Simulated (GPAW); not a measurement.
# MoSe2 (R3m): the Mo L₃ absorption edge, part 2 of 3

How does the Mo L₃ edge of MoSe2 (R3m) move when the bonds are compressed or stretched?

GPAW 26.7.0; X-ray absorption from dipole matrix elements to empty bands, plane-wave PAW LDA.

So far. Step 2 (The field without a hole): The mesh shows a gap of 0.84 eV, so the hole is first treated in a charged cell, without the excited electron.

## 4. Spectrum with FCH, Mo atom 1

The holes are 5.7 Å apart. In GPAW the data set carries the hole's charge, so charge=0 means a charged cell and charge=-1 a neutral one. The excited electron is left out and a uniform background balances the charge. After the field has converged, empty bands are computed with the density fixed and the dipole matrix elements are summed.

The absorber has 6 Se at 2.49 Å (trigonal prismatic, site symmetry 3m).

The input, xas.py:

```python
import numpy as np
from ase import Atoms
from ase.parallel import parprint, paropen
from gpaw import GPAW, PW, FermiDirac, Mixer, MixerDif, setup_paths
from gpaw.test import gen
setup_paths.insert(0, '.')
gen('Mo', name='fch2p', xcname='LDA', corehole=(2, 1, 1), write_xml=True)
from gpaw.mpi import world
world.barrier()

atoms = Atoms('Mo3Se6',
    cell=[[-4.93800284, -2.85095727, 0],
     [4.93800284, -2.85095727, 0],
     [1.64600095, 0.95031909, 6.464]],
    scaled_positions=[[0.3333, 0, 0.9999],
     [0.99996667, 0.33333333, 0.9999],
     [0.66663333, 0.66666667, 0.9999],
     [0.5833, 0, 0.7499],
     [0.24996667, 0.33333333, 0.7499],
     [0.91663333, 0.66666667, 0.7499],
     [0.74963333, 0, 0.2489],
     [0.4163, 0.33333333, 0.2489],
     [0.08296667, 0.66666667, 0.2489]],
    pbc=True)
atoms.calc = calc = GPAW(legacy_gpaw=True, mode=PW(430, force_complex_dtype=True), xc='LDA', setups={0: 'fch2p'},
    kpts={'size': (4, 4, 3), 'gamma': True}, occupations=FermiDirac(0.02),
    charge=0, mixer=Mixer(0.1, 5, 50), maxiter=150,
    convergence={'density': 0.0001, 'eigenstates': 1e-6}, txt='scf.txt')
energy = atoms.get_potential_energy() + calc.get_reference_energy()
ef = calc.get_fermi_level()
out = dict(energy=energy, fermi=ef, forces=atoms.get_forces().tolist())
parprint(f'all-electron energy {energy:.4f} eV, Fermi level {ef:.4f} eV')
ev = np.array([[calc.get_eigenvalues(k, s) for k in range(len(calc.get_ibz_k_points()))] for s in range(calc.get_number_of_spins())])
out['homo'], out['lumo'], out['counts'] = ev[ev < ef].max(), ev[ev > ef].min(), sorted(set((ev < ef).sum((0, 2)).tolist()))
out['filled'] = (ev[:, 0] < ef).sum(1).tolist()

from ase.units import Ha
from gpaw.xas import dipole_matrix_elements
nb = int(calc.get_number_of_electrons() / 2) + 126
top, nb = nb, nb + 8 + nb // 12
nscf = calc.fixed_density(kpts={'size': (5, 5, 4), 'gamma': True}, nbands=nb,
    convergence={'bands': top, 'eigenstates': 5e-3}, maxiter=60, txt='nscf.txt')
cell = atoms.cell.array
ops = [cell.T @ U.T @ np.linalg.inv(cell.T) for U in nscf.wfs.kd.symmetry.op_scc]
filled = [39]  # bands filled in the ground state, by spin
E = np.arange(-6, 34, 0.1)
fwhm = np.interp(E, [4, 25], [1.78, 3.5])
Y, X, zero, highest = 0, 0, 1e9, 1e9
for spin in range(nscf.get_number_of_spins()):
    wfs = nscf.wfs
    mine = wfs.bd.get_slice()  # this rank's bands
    A = dipole_matrix_elements(wfs.setups[0])
    eps = np.zeros((wfs.kd.nibzkpts, nb))
    d = np.zeros((3, A.shape[1], wfs.kd.nibzkpts, nb), complex)
    for kpt in wfs.kpt_u:
        if kpt.s == spin and 0 in kpt.P_ani:
            eps[kpt.k, mine] = kpt.eps_n * Ha
            d[:, :, kpt.k, mine] = (kpt.weight * wfs.nspins / 2) ** 0.5 * np.inner(A, kpt.P_ani[0])
    world.sum(eps)
    world.sum(d)
    T = np.einsum('amkn,bmkn->abkn', d, d.conj()).real
    T = sum(np.einsum('ai,ijkn,bj->abkn', R, T, R) for R in ops) / len(ops)
    empty = np.ones_like(eps, bool) & (np.arange(nb) >= filled[spin])
    zero, highest = min(zero, eps[empty].min()), min(highest, eps[:, top - 1].min())
    lines = [(eps, T, empty)] if spin == 0 else lines + [(eps, T, empty)]
for eps, T, empty in lines:
    f = np.einsum('aakn->akn', T).reshape(3, -1)
    x = eps.ravel() - zero
    w = np.interp(x, E, fwhm) / 2.35482
    g = np.exp(-0.5 * ((E[:, None] - x) / w) ** 2) / (w * (2 * np.pi) ** 0.5)
    Y = Y + (f * empty.ravel()) @ g.T
    X = X + (f * ~empty.ravel()) @ g.T
out.update(E=E.round(2).tolist(), xas=Y.tolist(), xes=X.tolist(), zero=zero, valid=highest - zero, nk=len(eps), nb=nb)
for i in range(0, len(E), 10):
    parprint(f'{E[i]:7.2f}', *(f'{v:10.3e}' for v in Y[:, i]))
import json
with paropen('out.json', 'w') as f:
    json.dump(out, f)
```

Launch:

```console
OMP_NUM_THREADS=1 mpirun -n 4 gpaw python xas.py
```

Numbers of over 12 decimals in the logs are rounded to 6 here.

The program printed:

```text
Input parameters:
  convergence: {density: 0.0001,
                eigenstates: 1e-06}
  kpts: {gamma: True,
         size: (4, 4, 3)}
  maxiter: 150
  mixer: {backend: pulay,
          beta: 0.1,
          method: separate,
          nmaxold: 5,
          weight: 50}
  mode: {ecut: 430.0,
         force_complex_dtype: True,
         name: pw}
  occupations: {fixmagmom: False,
                name: fermi-dirac,
                width: 0.02}
  setups: {0: fch2p}

Initialize ...

[... PAW data sets ...]

Reference energy: -723608.553016  # eV

Spin-paired calculation

[... convergence settings ...]
Symmetries present (total): 1
  [... symmetry matrices ...]

48 k-points: 4 x 4 x 3 Monkhorst-Pack grid + [1/8,1/8,0.000000]
26 k-points in the irreducible part of the Brillouin zone
       k-points in crystal coordinates                weights
   0:     0.00000000    0.00000000    0.00000000          1/48
   1:     0.00000000    0.00000000    0.33333333          2/48
   2:     0.00000000    0.25000000   -0.33333333          2/48
   3:     0.00000000    0.25000000    0.00000000          2/48
   4:     0.00000000    0.25000000    0.33333333          2/48
   5:     0.00000000    0.50000000    0.00000000          1/48
   6:     0.00000000    0.50000000    0.33333333          2/48
   7:     0.25000000   -0.25000000   -0.33333333          2/48
   8:     0.25000000   -0.25000000    0.00000000          2/48
   9:     0.25000000   -0.25000000    0.33333333          2/48
          ...
  25:     0.50000000    0.50000000    0.33333333          2/48

Wave functions: Plane wave expansion
  Cutoff energy: 430.000 eV
  Number of coefficients (min, max): 3660, 3695
  Pulay-stress correction: 0.000000 eV/Ang^3 (de/decut=0.000000)
  Using FFTW library
  Wavefunction extrapolation:
    Improved wavefunction reuse through dual PAW basis

Occupation numbers: Fermi-Dirac:
  width: 0.0200  # eV

Eigensolver
   Davidson(niter=2)

Densities:
  Coarse grid: 28*28*35 grid
  Fine grid: 56*56*70 grid
  Total Charge: 1.000000

Density mixing:
  Method: separate
  Backend: pulay
  Linear mixing parameter: 0.1
  old densities: 5
  Width of damping distribution: 1.1
  Damping of long wavelength oscillations: 50

[... Hamiltonian set-up ...]
Number of atoms: 9
Number of atomic orbitals: 63
Number of bands in calculation: 51
Number of valence electrons: 78
Bands to converge: occupied

... initialized

Initializing position-dependent things.

Density initialized from atomic densities
Creating initial wave functions:
  51 bands from LCAO basis set

                  Mo

            Moe     Moe

               Se

        Se      Se       Se

Atomic positions and initial magnetic moments

Positions:
   0 Mo     0.000000    0.000000    6.463354    ( 0.0000,  0.0000,  0.0000)
   1 Mo    -1.646001   -2.850957    6.463354    ( 0.0000,  0.0000,  0.0000)
   2 Mo     1.646001   -2.850957    6.463354    ( 0.0000,  0.0000,  0.0000)
   3 Se    -1.646001   -0.950319    4.847354    ( 0.0000,  0.0000,  0.0000)
   4 Se     1.646001   -0.950319    4.847354    ( 0.0000,  0.0000,  0.0000)
   5 Se     0.000000   -3.801276    4.847354    ( 0.0000,  0.0000,  0.0000)
   6 Se    -3.292002   -1.900638    1.608890    ( 0.0000,  0.0000,  0.0000)
   7 Se    -0.000000   -1.900638    1.608890    ( 0.0000,  0.0000,  0.0000)
   8 Se     3.292002   -1.900638    1.608890    ( 0.0000,  0.0000,  0.0000)

Unit cell:
           periodic     x           y           z      points  spacing
  1. axis:    yes   -4.938003   -2.850957    0.000000    28     0.1709
  2. axis:    yes    4.938003   -2.850957    0.000000    28     0.1764
  3. axis:    yes    1.646001    0.950319    6.464000    35     0.1847

  Lengths:   5.701915   5.701915   6.737635
  Angles:   81.891599 106.385149 120.000000

Effective grid spacing dv^(1/3) = 0.1879

iter:   1   -93.588788
iter:   2   -87.311097   -0.71  -1.03
iter:   3   -86.421734   -1.41  -1.19
iter:   4   -85.276280   -1.37  -1.28
iter:   5   -85.447909   -1.61  -1.60
iter:   6   -85.191163   -2.43  -1.72
iter:   7   -85.128936   -2.80  -2.08
iter:   8   -85.128942   -3.85  -2.55
iter:   9   -85.128609c  -4.60  -2.67
iter:  10   -85.128096c  -4.65  -2.81
iter:  11   -85.128022c  -4.88  -3.14
iter:  12   -85.128004c  -5.48  -3.36
iter:  13   -85.128005c  -6.17c -3.72
iter:  14   -85.128003c  -6.71c -3.93
iter:  15   -85.128001c  -7.04c -4.09c

Converged after 15 iterations.

Dipole moment: (-0.043579, -0.025161, 0.060311) |e|*Ang

Energy contributions relative to reference atoms: (reference = -723608.553016)

Kinetic:        -20.623430
Potential:      -11.887126
External:        +0.000000
XC:             -51.230635
Entropy (-ST):   -0.000000
Local:           -1.386811
SIC:             +0.000000
--------------------------
Free energy:    -85.128001
Extrapolated:   -85.128001

Showing only first 2 kpts
 Kpt  Band  Eigenvalues  Occupancy
  0    37      7.09941    2.00000
  0    38      7.12426    2.00000
  0    39      8.17293    0.00000
  0    40      8.71014    0.00000

  1    37      7.09075    2.00000
  1    38      7.49375    2.00000
  1    39      8.27250    0.00000
[...]
Fermi level: 7.84033

Gap: 0.679 eV
Transition (v -> c):
  (s=0, k=1, n=38, [0.00, 0.00, 0.33]) -> (s=0, k=0, n=39, [0.00, 0.00, 0.00])
Direct/indirect transitions are different
Direct gap: 0.779 eV
Transition at: (s=0, k=1, n=38, [0.00, 0.00, 0.33])

Forces in eV/Ang:
  0 Mo   -0.00821   -0.00474   -0.08718
  1 Mo    0.00123    0.00462   -0.10995
  2 Mo    0.00460   -0.00123   -0.10994
  3 Se    0.20224    0.11675   -0.29925
  4 Se   -0.19931    0.11544   -0.31567
  5 Se    0.00032   -0.23033   -0.31567
  6 Se    0.21964    0.12680    0.41596
  7 Se   -0.21052    0.11031    0.41103
  8 Se   -0.00973   -0.23747    0.41103
Scalar-relativistic atomic LDA calculation for Mo (Molybdenum, Z=42)
Core hole in 2p state (2p occupation: 5.0)
750 radial gridpoints.
|------------------------------------------------|
|------------------------------------------------|
[... the atom generator's iteration count ...]

Energy contributions:
-------------------------
Kinetic:    +4069.939511
XC:          -114.986786
Potential:  -7904.251192
-------------------------
Total:      -3949.298467

state      eigenvalue         ekin         rmax
-----------------------------------------------
1s^2.0 :  -732.879458   922.442030        0.023
2s^2.0 :  -106.290244   189.651213        0.129
2p^5.0 :   -95.939490   182.814278        0.103
3s^2.0 :   -18.826083    51.152366        0.379
3p^6.0 :   -15.320829    47.719753        0.370
3d^10.0:    -9.563838    43.120998        0.311
4s^2.0 :    -2.902441    12.067156        0.960
4p^6.0 :    -1.920775     9.911429        1.029
4d^5.0 :    -0.535218     5.316639        1.263
5s^1.0 :    -0.422161     1.662325        2.644
5p^0.0 :    -0.258040     1.062298        3.253
-----------------------------------------------
(units: Bohr and Hartree)

Generating PAW setup
Kinetic energy of the core from tauc = 4036.610472
Cutoffs:
rc(s)=2.340
rc(p)=2.450
rc(d)=2.450
rc(vbar)=2.340
rc(comp)=2.270
rc(nct)=2.450

Kinetic energy of the core states: 3958.091103
Charge: 1.0
Core electrons: 27.0
Valence electrons: 14.0
Pseudo-core charge: 0.000160
Shape function alpha=1.941
Pseudo-electron charge 6.140063
state    eigenvalue         norm
--------------------------------
4s(2) :    -2.902441     0.422814
5s(1) :    -0.422161     0.980556
4p(6) :    -1.920775     0.275464
5p(0) :    -0.258040     0.974464
4d(5) :    -0.535218     0.532187
*d    :     0.464782
--------------------------------

Diagonalizing with gridspacing h=0.050

state   all-electron     PAW
-------------------------------
4s:      -2.902441    -2.903099
4p:      -1.920775    -1.922004
4d:      -0.535218    -0.537058
*f:                   -0.026104
-------------------------------
all-electron energy -723693.6810 eV, Fermi level 7.8403 eV
[...]
31.00  6.574e-06  6.566e-06  6.660e-06
  32.00  6.535e-06  6.537e-06  6.697e-06
  33.00  6.432e-06  6.438e-06  6.729e-06
```

Run time: 3.6 min. Hardware: 4 MPI ranks of Arm Neoverse V1, shared host; peak memory 0.52 GiB; 14 min of CPU time.

The Mo L₃ spectrum, Mo atom 1, full core hole (charged cell) (energy from the lowest empty level; intensity scaled to a mean of 1 over the first 20 eV; polarised curves are means over the symmetry-equivalent atoms):

```csv
E (eV),isotropic,ε ⊥ c,ε ∥ c
-2.0,0.01,0.01,0.01
-1.4,0.08,0.09,0.07
-0.8,0.48,0.51,0.41
-0.2,1.64,1.77,1.37
0.4,3.44,3.68,2.96
1.0,4.69,4.83,4.42
1.6,4.50,4.35,4.78
2.2,3.31,2.97,3.99
2.8,2.07,1.73,2.76
3.4,1.13,0.90,1.60
4.0,0.51,0.42,0.70
4.6,0.24,0.24,0.23
5.2,0.22,0.27,0.11
5.8,0.29,0.37,0.14
6.4,0.38,0.46,0.22
7.0,0.48,0.55,0.35
7.6,0.58,0.64,0.47
8.2,0.66,0.70,0.57
8.8,0.69,0.73,0.62
9.4,0.69,0.72,0.63
10.0,0.66,0.68,0.63
10.6,0.63,0.63,0.62
11.2,0.60,0.59,0.61
11.8,0.58,0.56,0.61
12.4,0.56,0.55,0.59
13.0,0.55,0.54,0.56
13.6,0.52,0.52,0.52
14.2,0.50,0.50,0.48
14.8,0.48,0.49,0.46
15.4,0.47,0.48,0.45
16.0,0.48,0.48,0.47
16.6,0.49,0.49,0.50
17.2,0.51,0.50,0.53
17.8,0.52,0.51,0.55
18.4,0.54,0.53,0.56
19.0,0.55,0.54,0.56
19.6,0.56,0.56,0.56
20.2,0.57,0.57,0.56
20.8,0.57,0.58,0.56
21.4,0.57,0.57,0.56
22.0,0.56,0.56,0.56
22.6,0.55,0.55,0.55
23.2,0.53,0.52,0.53
23.8,0.50,0.50,0.51
24.4,0.48,0.47,0.49
25.0,0.46,0.46,0.47
25.6,0.46,0.46,0.46
26.2,0.47,0.47,0.47
26.8,0.47,0.47,0.47
27.4,0.48,0.48,0.48
28.0,0.47,0.47,0.48
28.6,0.47,0.47,0.47
29.2,0.46,0.46,0.47
29.8,0.46,0.46,0.47
30.4,0.46,0.46,0.46
31.0,0.46,0.46,0.46
31.6,0.46,0.46,0.47
```

Main maxima below 30 eV (height): 1.2 eV (4.79), 9.0 eV (0.70) and 21.0 eV (0.57). At an L edge the dipole rule selects empty d (and weakly s) states on the absorber, and the strong line at the onset measures the empty part of its d band.

The energy difference (zero at 2546 eV) isn't read as a photon energy: for so heavy an absorber the terms left out (core spin–orbit splitting, the hole's spin, the functional's error) amount to tens of eV or more.

## 5. Supercell without a hole, the energy reference

The cell changes for the next run, so it gets a reference energy of its own.

The cell differs from the one that the last finished run ended in (a 5.702 → 5.586 Å, b 5.702 → 5.586 Å, c 6.738 → 6.600 Å).

The input, scf.py:

```python
import numpy as np
from ase import Atoms
from ase.parallel import parprint, paropen
from gpaw import GPAW, PW, FermiDirac, Mixer, MixerDif, setup_paths
from gpaw.test import gen
setup_paths.insert(0, '.')
gen('Mo', name='nch2p', xcname='LDA', corehole=(2, 1, 0), write_xml=True)
from gpaw.mpi import world
world.barrier()

atoms = Atoms('Mo3Se6',
    cell=[[-4.83719899, -2.79275814, 0],
     [4.83719899, -2.79275814, 0],
     [1.61239966, 0.93091938, 6.33204461]],
    scaled_positions=[[0.3333, 0, 0.9999],
     [0.99996667, 0.33333333, 0.9999],
     [0.66663333, 0.66666667, 0.9999],
     [0.5833, 0, 0.7499],
     [0.24996667, 0.33333333, 0.7499],
     [0.91663333, 0.66666667, 0.7499],
     [0.74963333, 0, 0.2489],
     [0.4163, 0.33333333, 0.2489],
     [0.08296667, 0.66666667, 0.2489]],
    pbc=True)
atoms.calc = calc = GPAW(legacy_gpaw=True, mode=PW(430, force_complex_dtype=True), xc='LDA', setups={0: 'nch2p'},
    kpts={'size': (4, 4, 3), 'gamma': True}, occupations=FermiDirac(0.02),
    charge=0, mixer=Mixer(0.1, 5, 50), maxiter=150,
    convergence={'density': 0.0001, 'eigenstates': 1e-6}, txt='scf.txt')
energy = atoms.get_potential_energy() + calc.get_reference_energy()
ef = calc.get_fermi_level()
out = dict(energy=energy, fermi=ef, forces=atoms.get_forces().tolist())
parprint(f'all-electron energy {energy:.4f} eV, Fermi level {ef:.4f} eV')
ev = np.array([[calc.get_eigenvalues(k, s) for k in range(len(calc.get_ibz_k_points()))] for s in range(calc.get_number_of_spins())])
out['homo'], out['lumo'], out['counts'] = ev[ev < ef].max(), ev[ev > ef].min(), sorted(set((ev < ef).sum((0, 2)).tolist()))
out['filled'] = (ev[:, 0] < ef).sum(1).tolist()
import json
with paropen('out.json', 'w') as f:
    json.dump(out, f)
```

Launch:

```console
OMP_NUM_THREADS=1 mpirun -n 4 gpaw python scf.py
```

The program printed:

```text
Input parameters:
  convergence: {density: 0.0001,
                eigenstates: 1e-06}
  kpts: {gamma: True,
         size: (4, 4, 3)}
  maxiter: 150
  mixer: {backend: pulay,
          beta: 0.1,
          method: separate,
          nmaxold: 5,
          weight: 50}
  mode: {ecut: 430.0,
         force_complex_dtype: True,
         name: pw}
  occupations: {fixmagmom: False,
                name: fermi-dirac,
[...]
5s(1) :    -0.158732     0.977403
4p(6) :    -1.418343     0.336432
5p(0) :    -0.042684     0.983393
4d(5) :    -0.144545     0.664974
*d    :     0.855455
--------------------------------

Diagonalizing with gridspacing h=0.050

state   all-electron     PAW
-------------------------------
4s:      -2.366080    -2.366752
4p:      -1.418343    -1.419647
4d:      -0.144545    -0.146057
*f:                    0.066505
-------------------------------
all-electron energy -726231.0977 eV, Fermi level 9.3583 eV
[key lines of the parts left out:]
Converged after 14 iterations.
Dipole moment: (0.037119, 0.021431, 0.056887) |e|*Ang
Free energy:    -68.616770
Fermi level: 9.35829
```

Wall time 36 s (4 MPI ranks); peak memory 0.25 GiB; 2.4 min of CPU time.

Reference energy: -726231.098 eV with the cores included.

## 6. Spectrum with FCH, Mo atom 1

Shorter bonds are expected to push antibonding states and scattering resonances up, and longer ones down; the cell is scaled to test that.

Changed against the first core-hole run: volume scale from 1 to 0.94.

Edit xas.py of step 4 so:

```diff
@@ -11,5 +11,5 @@
 atoms = Atoms('Mo3Se6',
-    cell=[[-4.93800284, -2.85095727, 0],
-     [4.93800284, -2.85095727, 0],
-     [1.64600095, 0.95031909, 6.464]],
+    cell=[[-4.83719899, -2.79275814, 0],
+     [4.83719899, -2.79275814, 0],
+     [1.61239966, 0.93091938, 6.33204461]],
     scaled_positions=[[0.3333, 0, 0.9999],
@@ -38,3 +38,3 @@
 from gpaw.xas import dipole_matrix_elements
-nb = int(calc.get_number_of_electrons() / 2) + 126
+nb = int(calc.get_number_of_electrons() / 2) + 120
 top, nb = nb, nb + 8 + nb // 12
```

Launch:

```console
OMP_NUM_THREADS=1 mpirun -n 4 gpaw python xas.py
```

The program printed:

```text
Input parameters:
  convergence: {density: 0.0001,
                eigenstates: 1e-06}
  kpts: {gamma: True,
         size: (4, 4, 3)}
  maxiter: 150
  mixer: {backend: pulay,
          beta: 0.1,
          method: separate,
          nmaxold: 5,
          weight: 50}
  mode: {ecut: 430.0,
         force_complex_dtype: True,
         name: pw}
  occupations: {fixmagmom: False,
                name: fermi-dirac,
[...]
*d    :     0.464782
--------------------------------

Diagonalizing with gridspacing h=0.050

state   all-electron     PAW
-------------------------------
4s:      -2.902441    -2.903099
4p:      -1.920775    -1.922004
4d:      -0.535218    -0.537058
*f:                   -0.026104
-------------------------------
all-electron energy -723694.3431 eV, Fermi level 8.7211 eV
[...]
32.00  6.421e-06  6.412e-06  6.465e-06
  33.00  6.361e-06  6.361e-06  6.459e-06
[key lines of the parts left out:]
Converged after 16 iterations.
Dipole moment: (-0.042254, -0.024396, 0.055185) |e|*Ang
Free energy:    -85.790075
Fermi level: 8.72111
```

Run time: 3.2 min. Hardware: 4 MPI ranks; peak memory 0.49 GiB; 13 min of CPU time.

```csv
E (eV),first run,this run
-2.0,0.01,0.01
-1.0,0.28,0.23
0.0,2.21,1.90
1.0,4.69,4.33
2.0,3.75,3.76
3.0,1.72,1.92
4.0,0.51,0.73
5.0,0.21,0.24
6.0,0.32,0.30
7.0,0.48,0.46
8.0,0.64,0.64
9.0,0.70,0.72
10.0,0.66,0.70
11.0,0.61,0.64
12.0,0.57,0.59
13.0,0.55,0.56
14.0,0.50,0.53
15.0,0.48,0.49
16.0,0.48,0.48
17.0,0.50,0.49
18.0,0.53,0.51
19.0,0.55,0.53
20.0,0.56,0.54
21.0,0.57,0.55
22.0,0.56,0.56
23.0,0.53,0.54
24.0,0.49,0.51
25.0,0.46,0.47
26.0,0.46,0.45
27.0,0.48,0.45
28.0,0.47,0.46
29.0,0.47,0.46
30.0,0.46,0.45
31.0,0.46,0.44
32.0,0.46,0.44
```

Against the first run the r.m.s. difference is 8 %. The highest intensity below 24 eV goes from 1.2 eV (4.79) to 1.4 eV (4.50).

The photon energy of the zero moves by -0.10 eV.

## 7. Reference energy of the supercell

The cell changes for the next run, so it gets a reference energy of its own.

The cell differs from the one that the last finished run ended in (a 5.586 → 5.644 Å, b 5.586 → 5.644 Å, c 6.600 → 6.670 Å).

Edit scf.py of step 5 so:

```diff
@@ -11,5 +11,5 @@
 atoms = Atoms('Mo3Se6',
-    cell=[[-4.83719899, -2.79275814, 0],
-     [4.83719899, -2.79275814, 0],
-     [1.61239966, 0.93091938, 6.33204461]],
+    cell=[[-4.88812061, -2.82215775, 0],
+     [4.88812061, -2.82215775, 0],
+     [1.62937354, 0.94071925, 6.39870261]],
     scaled_positions=[[0.3333, 0, 0.9999],
```

Launch:

```console
OMP_NUM_THREADS=1 mpirun -n 4 gpaw python scf.py
```

The program printed:

```text
Input parameters:
  convergence: {density: 0.0001,
                eigenstates: 1e-06}
  kpts: {gamma: True,
         size: (4, 4, 3)}
  maxiter: 150
  mixer: {backend: pulay,
          beta: 0.1,
          method: separate,
          nmaxold: 5,
          weight: 50}
  mode: {ecut: 430.0,
         force_complex_dtype: True,
         name: pw}
  occupations: {fixmagmom: False,
                name: fermi-dirac,
[...]
5s(1) :    -0.158732     0.977403
4p(6) :    -1.418343     0.336432
5p(0) :    -0.042684     0.983393
4d(5) :    -0.144545     0.664974
*d    :     0.855455
--------------------------------

Diagonalizing with gridspacing h=0.050

state   all-electron     PAW
-------------------------------
4s:      -2.366080    -2.366752
4p:      -1.418343    -1.419647
4d:      -0.144545    -0.146057
*f:                    0.066505
-------------------------------
all-electron energy -726231.3352 eV, Fermi level 8.8833 eV
[key lines of the parts left out:]
Converged after 13 iterations.
Dipole moment: (0.038422, 0.022183, 0.059383) |e|*Ang
Free energy:    -68.854261
Fermi level: 8.88329
```

Elapsed: 33 s, on 4 MPI ranks; peak memory 0.25 GiB.

Reference energy: -726231.335 eV with the cores included.

(Continued in part 3 of 3.)

[Banner, clock and machine lines of the logs are left out without a mark of their own.]

[Logs are printed without paths, hosts, clocks, repeated set-up lines and the standing remarks that a program may print on its own settings, such as how far it seeks lower states.]

[Hosts, paths, dates, database ids (printed as entryN), source tags and the programs' standing remarks are cut or masked in the printed files.]

[Lists of maxima count a maximum above −3 eV only where it reaches 4 % of the highest in the window and stands out from its surroundings by 2 % of it (1.5 % where it reaches 55 %); shoulders and weaker maxima are passed over, and of the rest the first, up to two pre-edge ones and the few strongest are named.]
